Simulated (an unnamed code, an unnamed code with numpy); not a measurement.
# CdCl2: photoexcited carriers and the lattice, part 2 of 2

Wanted: the softening of CdCl2 under strong photoexcitation. The cell was relaxed beforehand at this level; its volume lies 5.8 % over that of the starting entry.

unnamed code; DFT PBEsol, scalar-relativistic, plane waves, PAW.

So far. Step 3 (Ground state, excited electrons 0 e/cell): At this level the gap is 3.62 eV on the k-mesh of the self-consistent run, which can miss the band edges. The relaxed cell has a = 3.820, c = 18.754 Å (conventional setting).

The database entry behind the starting cell has ideal inner coordinates that were not refined, so it need not match the best structure at ambient conditions.

## Step 4: Phonons, excited electrons 0 e/cell

The force constants come from forces on displaced atoms.

The input, input.yaml:

```yaml
crystal:
  lattice:
    - [1.9101738623, 1.1028392145, 6.2512478468]
    - [-1.9101738623, 1.1028392145, 6.2512478468]
    - [0.0, -2.2056789663, 6.251247752]
  atoms:
    - { symbol: Cd, position: [1.0, 0.0, 0.0] }
    - { symbol: Cl, position: [0.2572714184, 0.2572714184, 0.2572714184] }
    - { symbol: Cl, position: [0.7427285816, 0.7427285816, 0.7427285816] }
kpoints:
  mp_grid: { grid: [12, 12, 12] }
hamiltonian:
  xc: pbesol
scf:
  occupations: { method: fermi_dirac, width: 0.026 }
  n_extra_bands: 9
output:
  eigenvalues: true
phonons:
  method: fd
  supercell: [1, 1, 1]
```

On the command line:

```console
> dft run input.yaml --threads 4 --pin off --max-ram 8192MiB --backend cpu --events-out ev --progress --plain --runs-dir out
```

Numbers of over 12 decimals in the logs are rounded to 6 here.

What it wrote:

```text
[...]
Crystal: 3 atoms, lattice volume = 79.014 Å³
Basis set: ecut = 420 eV, 1527 PW (Γ), exchange–correlation on 90×90×90 points (8 copies of the dense FFT grid, shifted against one another)
Bands: 26, of which v1, the nominal top of the filled ones, is band 17 counted from 1 (16 counted from 0)
Symmetry: 12 space group operations
k-points: 189 of 1728
[...]
SCF iter   1: F=—  HF=-10308.950060 eV  |F-HF|=—  |Δ(HF+E_count)|=         —  Δρ=4.93e-3  dr2=2.43e-2  ethr=1.77e-3  ⟨swp⟩=6.1  Hψ=22923  notcnv=0  defer=23
[...]
SCF iter   9: F=-10308.942602 eV  HF=-10308.942602 eV  |F-HF|=3.46e-11  |Δ(HF+E_count)|=  5.82e-10  Δρ=1.40e-7  dr2=2.08e-11  ethr=1.00e-12  ⟨swp⟩=9.7  Hψ=19576  notcnv=0
SCF 1 converged in 9 iterations: F = -10308.942602 eV  dr2 = 2.08e-11
[...]
Symmetry: 2 space group operations
k-points: 476 of 1728 (time reversal used)
[...]
SCF iter   8: F=-10308.942587 eV  HF=-10308.942587 eV  |F-HF|=0.00e0  |Δ(HF+E_count)|=  2.00e-11  Δρ=6.91e-8  dr2=3.09e-12  ethr=1.00e-12  ⟨swp⟩=5.0  Hψ=43884  notcnv=0
SCF 2 converged in 8 iterations: F = -10308.942587 eV  dr2 = 3.09e-12
[...]
SCF iter   7: F=-10308.942593 eV  HF=-10308.942593 eV  |F-HF|=1.09e-11  |Δ(HF+E_count)|=  3.64e-11  Δρ=7.67e-8  dr2=5.62e-12  ethr=1.00e-12  ⟨swp⟩=4.7  Hψ=53263  notcnv=0
SCF 3 converged in 7 iterations: F = -10308.942593 eV  dr2 = 5.62e-12
[...]
SCF iter   4: F=-10308.942593 eV  HF=-10308.942593 eV  |F-HF|=3.64e-12  |Δ(HF+E_count)|=  2.55e-11  Δρ=3.48e-8  dr2=1.14e-12  ethr=1.00e-12  ⟨swp⟩=5.0  Hψ=41539  notcnv=0
SCF 4 converged in 4 iterations: F = -10308.942593 eV  dr2 = 1.14e-12
SCF converged after 9 iterations
Free energy (F): -10308.942602 eV
[...]
Internal energy: -10308.942602 eV  (E = F + TS)
E sigma→0 (E₀):  -10308.942602 eV
Fermi energy:    4.969912 eV
[...]
--- Forces (eV/Å), atoms counted from 1 ---
  atom   1  Cd     0.00000000     0.00000000     0.00000000
  atom   2  Cl     0.00000000    -0.00000000     0.00002033
  atom   3  Cl     0.00000000     0.00000000    -0.00002033
  max |Σ_I F_I| component: 3.39e-21 eV/Å
--- Band table (eV; the first three rows and the last of 189) ---
  k-point 0: bands = [... 13 lower, 2.4884, 2.7501, 3.0541, 3.0541, 6.7215, 9.2374, 12.2105, 12.2105, ... 5 higher]
  k-point 1: bands = [... 13 lower, 2.4350, 2.7335, 2.9146, 3.0398, 6.9694, 9.4899, 11.7557, 12.3284, ... 5 higher]
  k-point 2: bands = [... 13 lower, 2.2822, 2.4353, 2.8119, 3.0109, 7.5300, 10.0734, 11.1773, 12.6217, ... 5 higher]
  k-point 188: bands = [... 13 lower, 2.4399, 2.4399, 3.0998, 3.0998, 7.5616, 9.1874, 12.3616, 12.3616, ... 5 higher]
--- Phonons: 3 displaced members + reference (amplitude 0.0025 Å, Σ member SCF iterations 19) ---
  symmetry images taken by strict's conditions (phonons.symmetry_images: auto; settled by no image being taken that strict refuses)
  ASR residual: 4.342e-4 → 0.000e0 eV/Å²; symmetrization residual: 3.583e-5 eV/Å²
  largest component of a force at the reference: 2.0e-5 eV/Å
  ASR residual per site (eV/Å²): 4.34e-4 1.10e-4 1.10e-4
  Γ frequencies (cm⁻¹): 0.00 0.00 0.00 125.27 125.27 151.91 151.91 209.15 216.83
  density of states and harmonic sums: on the 19×19×19 q-mesh, interpolated from the force constants of a 1×1×1 supercell (no non-analytic term)
  largest difference from the sums on the solved wave vectors: F 6.17e-1 eV, S 8.74e-4 and C_V 2.58e-4 eV/K
  zero-point energy: 0.071474 eV/cell   skipped modes (ω ≤ 0): 30, of them read as no rigid motion or as one in doubt: 27 (7.873e-3 modes/cell left out, lowest 0.00 cm⁻¹)   left out of the sums: 9.23e-4 of the cell's modes: C_V's classical limit lies that fraction below 3 k_B per atom; for a crystal, a wire or a layer, F and S can be off by more, and a phonons.interpolated_qmesh denser along its periods is the remedy for the sampling
```

Run time: 42 s. Hardware: 4 threads of Arm Neoverse V2, shared host; peak memory 1.2 GiB.

Numbers from this step:

```
point group : -3m
```

## Step 5: Self-consistent run, excited carriers

input.yaml, the sections that differ from step 4:

```yaml
scf:
  occupations: { method: fermi_dirac, width: 0.026, conduction_electrons: 0.03 }
  n_extra_bands: 9
output:
  forces: true
  stress: true
  eigenvalues: true
  populations: true
# crystal, kpoints, hamiltonian: as in step 4
# phonons: removed
```

What it wrote:

```text
[...]
Crystal: 3 atoms, lattice volume = 79.014 Å³
Basis set: ecut = 420 eV, 1527 PW (Γ), FFT grids on a1−a3, a2−a3, a3, exchange–correlation on 54×54×90 points (8 copies of the dense FFT grid, shifted against one another)
Bands: 27, of which v1, the nominal top of the filled ones, is band 17 counted from 1 (16 counted from 0)
Symmetry: 12 space group operations
[...]
k-point 2: bands = [... 13 lower, 2.2674, 2.4209, 2.7985, 2.9961, 7.5221, 10.0665, 11.1690, 12.6166, ... 6 higher]
  k-point 188: bands = [... 13 lower, 2.4244, 2.4244, 3.0851, 3.0851, 7.5559, 9.1786, 12.3573, 12.3573, ... 6 higher]
--- Löwdin populations: 3 sites ---
  site symbol       q [e]
     0     Cd     18.6811
     1     Cl      7.5620
     2     Cl      7.5620
  spilling = 0.005730 (of n_electrons = 34.000000)
[key lines of the parts left out:]
SCF converged after 8 iterations
Free energy (F): -10308.828314 eV
Fermi energy:    5.105496 (holes 3.123360, electrons 7.087633) eV
P = ⅓ Tr σ = 0.2346 GPa (2.346 kbar)
```

Wall time 5.9 s (4 threads); peak memory 0.55 GiB.

## Step 6: Phonons, excited electrons 0.03 e/cell

Changes to input.yaml since step 5:

```diff
@@ -17,5 +17,5 @@
 output:
-  forces: true
-  stress: true
   eigenvalues: true
-  populations: true
+phonons:
+  method: fd
+  supercell: [1, 1, 1]
```

What it wrote:

```text
[...]
Crystal: 3 atoms, lattice volume = 79.014 Å³
Basis set: ecut = 420 eV, 1527 PW (Γ), exchange–correlation on 90×90×90 points (8 copies of the dense FFT grid, shifted against one another)
Bands: 27, of which v1, the nominal top of the filled ones, is band 17 counted from 1 (16 counted from 0)
Symmetry: 12 space group operations
k-points: 189 of 1728
[...]
k-point 188: bands = [... 13 lower, 2.4244, 2.4244, 3.0851, 3.0851, 7.5559, 9.1786, 12.3573, 12.3573, ... 6 higher]
[...]
ASR residual: 1.618e-3 → 0.000e0 eV/Å²; symmetrization residual: 2.277e-4 eV/Å²
  largest component of a force at the reference: 3.9e-2 eV/Å
  ASR residual per site (eV/Å²): 1.62e-3 3.15e-4 3.15e-4
  Γ frequencies (cm⁻¹): 0.00 0.00 0.00 119.68 119.68 152.38 152.38 202.11 214.89
[...]
[key lines of the parts left out:]
SCF converged after 9 iterations
Free energy (F): -10308.828314 eV
Fermi energy:    5.105503 (holes 3.123368, electrons 7.087638) eV
```

It took 44 s on 4 threads; peak memory 1.3 GiB.

## Step 7: Self-consistent run, excited carriers

input.yaml, the sections that differ from step 6:

```yaml
scf:
  occupations: { method: fermi_dirac, width: 0.026, conduction_electrons: 0.12 }
  n_extra_bands: 9
output:
  forces: true
  stress: true
  eigenvalues: true
  populations: true
# crystal, kpoints, hamiltonian: as in step 6
# phonons: removed
```

What it wrote:

```text
[...]
Crystal: 3 atoms, lattice volume = 79.014 Å³
Basis set: ecut = 420 eV, 1527 PW (Γ), FFT grids on a1−a3, a2−a3, a3, exchange–correlation on 54×54×90 points (8 copies of the dense FFT grid, shifted against one another)
Bands: 27, of which v1, the nominal top of the filled ones, is band 17 counted from 1 (16 counted from 0)
Symmetry: 12 space group operations
[...]
k-point 2: bands = [... 13 lower, 2.2314, 2.3852, 2.7643, 2.9598, 7.5062, 10.0527, 11.1524, 12.6084, ... 6 higher]
  k-point 188: bands = [... 13 lower, 2.3860, 2.3860, 3.0495, 3.0495, 7.5457, 9.1596, 12.3513, 12.3513, ... 6 higher]
--- Löwdin populations: 3 sites ---
  site symbol       q [e]
     0     Cd     18.7259
     1     Cl      7.5409
     2     Cl      7.5409
  spilling = 0.005655 (of n_electrons = 34.000000)
[key lines of the parts left out:]
SCF converged after 9 iterations
Free energy (F): -10308.441959 eV
Fermi energy:    5.287646 (holes 3.046945, electrons 7.528346) eV
P = ⅓ Tr σ = 1.0606 GPa (10.606 kbar)
```

It took 5.6 s on 4 threads; peak memory 0.55 GiB; 21 s of CPU time.

The largest force, 0.16 eV/Å, shows that the atoms would still move at this level, mesh and basis.

## Step 8: Phonons, excited electrons 0.12 e/cell

Changes to input.yaml since step 7:

```diff
@@ -17,5 +17,5 @@
 output:
-  forces: true
-  stress: true
   eigenvalues: true
-  populations: true
+phonons:
+  method: fd
+  supercell: [1, 1, 1]
```

What it wrote:

```text
[...]
Crystal: 3 atoms, lattice volume = 79.014 Å³
Basis set: ecut = 420 eV, 1527 PW (Γ), exchange–correlation on 90×90×90 points (8 copies of the dense FFT grid, shifted against one another)
Bands: 27, of which v1, the nominal top of the filled ones, is band 17 counted from 1 (16 counted from 0)
Symmetry: 12 space group operations
k-points: 189 of 1728
[...]
k-point 188: bands = [... 13 lower, 2.3860, 2.3860, 3.0495, 3.0495, 7.5457, 9.1596, 12.3513, 12.3513, ... 6 higher]
[...]
ASR residual: 2.367e-3 → 0.000e0 eV/Å²; symmetrization residual: 3.046e-4 eV/Å²
  largest component of a force at the reference: 1.6e-1 eV/Å
  ASR residual per site (eV/Å²): 2.37e-3 7.05e-4 7.05e-4
  Γ frequencies (cm⁻¹): 0.00 0.00 0.00 106.13 106.13 153.40 153.40 186.44 208.91
[...]
[key lines of the parts left out:]
SCF converged after 10 iterations
Free energy (F): -10308.441959 eV
Fermi energy:    5.287640 (holes 3.046937, electrons 7.528342) eV
```

Run time: 49 s. Hardware: 4 threads; peak memory 1.3 GiB.

## Step 9: Self-consistent run, excited carriers

input.yaml, the sections that differ from step 8:

```yaml
scf:
  occupations: { method: fermi_dirac, width: 0.026, conduction_electrons: 0.3 }
  n_extra_bands: 9
output:
  forces: true
  stress: true
  eigenvalues: true
  populations: true
# crystal, kpoints, hamiltonian: as in step 8
# phonons: removed
```

What it wrote:

```text
[...]
Crystal: 3 atoms, lattice volume = 79.014 Å³
Basis set: ecut = 420 eV, 1527 PW (Γ), FFT grids on a1−a3, a2−a3, a3, exchange–correlation on 54×54×90 points (8 copies of the dense FFT grid, shifted against one another)
Bands: 27, of which v1, the nominal top of the filled ones, is band 17 counted from 1 (16 counted from 0)
Symmetry: 12 space group operations
[...]
k-point 2: bands = [... 13 lower, 2.1662, 2.3214, 2.6973, 2.8958, 7.4855, 10.0399, 11.1332, 12.6059, ... 6 higher]
  k-point 188: bands = [... 13 lower, 2.3155, 2.3155, 2.9871, 2.9871, 7.5331, 9.1376, 12.3532, 12.3532, ... 6 higher]
--- Löwdin populations: 3 sites ---
  site symbol       q [e]
     0     Cd     18.8119
     1     Cl      7.4975
     2     Cl      7.4975
  spilling = 0.005681 (of n_electrons = 34.000000)
[key lines of the parts left out:]
SCF converged after 10 iterations
Free energy (F): -10307.591320 eV
Fermi energy:    5.395515 (holes 2.948576, electrons 7.842453) eV
P = ⅓ Tr σ = 2.6632 GPa (26.632 kbar)
```

The job ended after 6 s (4 threads; peak memory 0.55 GiB; 23 s of CPU time).

## Step 10: Phonons, excited electrons 0.3 e/cell

Changes to input.yaml since step 9:

```diff
@@ -17,5 +17,5 @@
 output:
-  forces: true
-  stress: true
   eigenvalues: true
-  populations: true
+phonons:
+  method: fd
+  supercell: [1, 1, 1]
```

What it wrote:

```text
[...]
Crystal: 3 atoms, lattice volume = 79.014 Å³
Basis set: ecut = 420 eV, 1527 PW (Γ), exchange–correlation on 90×90×90 points (8 copies of the dense FFT grid, shifted against one another)
Bands: 27, of which v1, the nominal top of the filled ones, is band 17 counted from 1 (16 counted from 0)
Symmetry: 12 space group operations
k-points: 189 of 1728
[...]
k-point 188: bands = [... 13 lower, 2.3155, 2.3155, 2.9871, 2.9871, 7.5331, 9.1376, 12.3532, 12.3532, ... 6 higher]
[...]
ASR residual: 3.405e-4 → 0.000e0 eV/Å²; symmetrization residual: 1.055e-4 eV/Å²
  largest component of a force at the reference: 4.0e-1 eV/Å
  ASR residual per site (eV/Å²): 3.41e-4 8.43e-5 8.43e-5
  Γ frequencies (cm⁻¹): 0.00 0.00 0.00 91.76 91.76 155.96 155.96 170.11 197.78
[...]
[key lines of the parts left out:]
SCF converged after 12 iterations
Free energy (F): -10307.591320 eV
Fermi energy:    5.395503 (holes 2.948570, electrons 7.842435) eV
```

The job ended after 55 s (4 threads; peak memory 1.3 GiB; 3.6 min of CPU time).

## Step 11: The series

This step: DFT PBEsol, scalar-relativistic, plane waves, PAW (unnamed code with numpy post-processing).

At the cell of the ground state; adiabatic phonons, no LO-TO term. Series, by row:

| x electrons a cell held in the conduction bands (e/cell) | carriers (cm^-3) | pressure change (GPa) | gap between the band sets (eV) | Fermi level - valence top (eV) | largest force component (eV/Å) | highest Γ mode (cm⁻¹) | lowest optical Γ mode (cm⁻¹) | lowest mode off Γ (cm⁻¹) |
| --- | --- | --- | --- | --- | --- | --- | --- | --- |
| 0 | 0 | 0 | 3.622 | - | 0 | 216.8 | 125.3 | - |
| 0.03 | 3.80e20 | 0.235 | 3.629 | - | 0.0394 | 214.9 | 119.7 | - |
| 0.12 | 1.52e21 | 1.061 | 3.651 | - | 0.1562 | 208.9 | 106.1 | - |
| 0.3 | 3.80e21 | 2.663 | 3.696 | - | 0.4022 | 197.8 | 91.8 | - |

The frequency by x electrons a cell held in the conduction bands:

| x electrons a cell held in the conduction bands (e/cell) | highest Γ mode (cm⁻¹) | lowest optical Γ mode (cm⁻¹) |
| --- | --- | --- |
| 0.000 | 217 | 125 |
| 0.030 | 215 | 120 |
| 0.120 | 209 | 106 |
| 0.300 | 198 | 91.8 |

## Step 12: Outcome

* x electrons a cell held in the conduction bands (e/cell), first and last: 0 and 0.3
* carriers (cm^-3), first and last: 0 and 3.80e21
* pressure change (GPa), first and last: 0 and 2.663
* gap between the band sets (eV), first and last: 3.622 and 3.696
* largest force component (eV/Å), first and last: 0 and 0.4022
* highest Γ mode (cm⁻¹), first and last: 216.8 and 197.8
* lowest optical Γ mode (cm⁻¹), first and last: 125.3 and 91.8

With 0.3 excited electrons a cell the highest zone-centre frequency falls by 8.8 %. The highest zone-centre frequency goes from 217 to 198 cm⁻¹ at the last point. At the last point the carriers raise the mean pressure on the clamped cell by 2.7 GPa. Frequencies are ranked by size, not followed by pattern, so where modes cross a single mode can soften far more than these figures show. In the members of the series only the zone centre was solved for the phonons. The ions stay at their ground-state places. The gap column is the Kohn–Sham value and leaves out the change in screened exchange among the carriers. Electrons and holes keep separate Fermi levels, as after a light pulse and before recombination. Spin–orbit coupling is left out, which can shift and split bands of the heavier elements. If the crystal is layered, the relaxed spacing and all that follows from it lack the dispersion forces that bind the layers.

[Launcher and loader lines and one remark on files are left out of these logs.]

[Logs are printed without paths, hosts, clocks, repeated set-up lines and the standing remarks that a program may print on its own settings, such as how far it seeks lower states.]

[Hosts, paths, dates, database ids (printed as entryN), source tags and the programs' standing remarks are cut or masked in the printed files.]
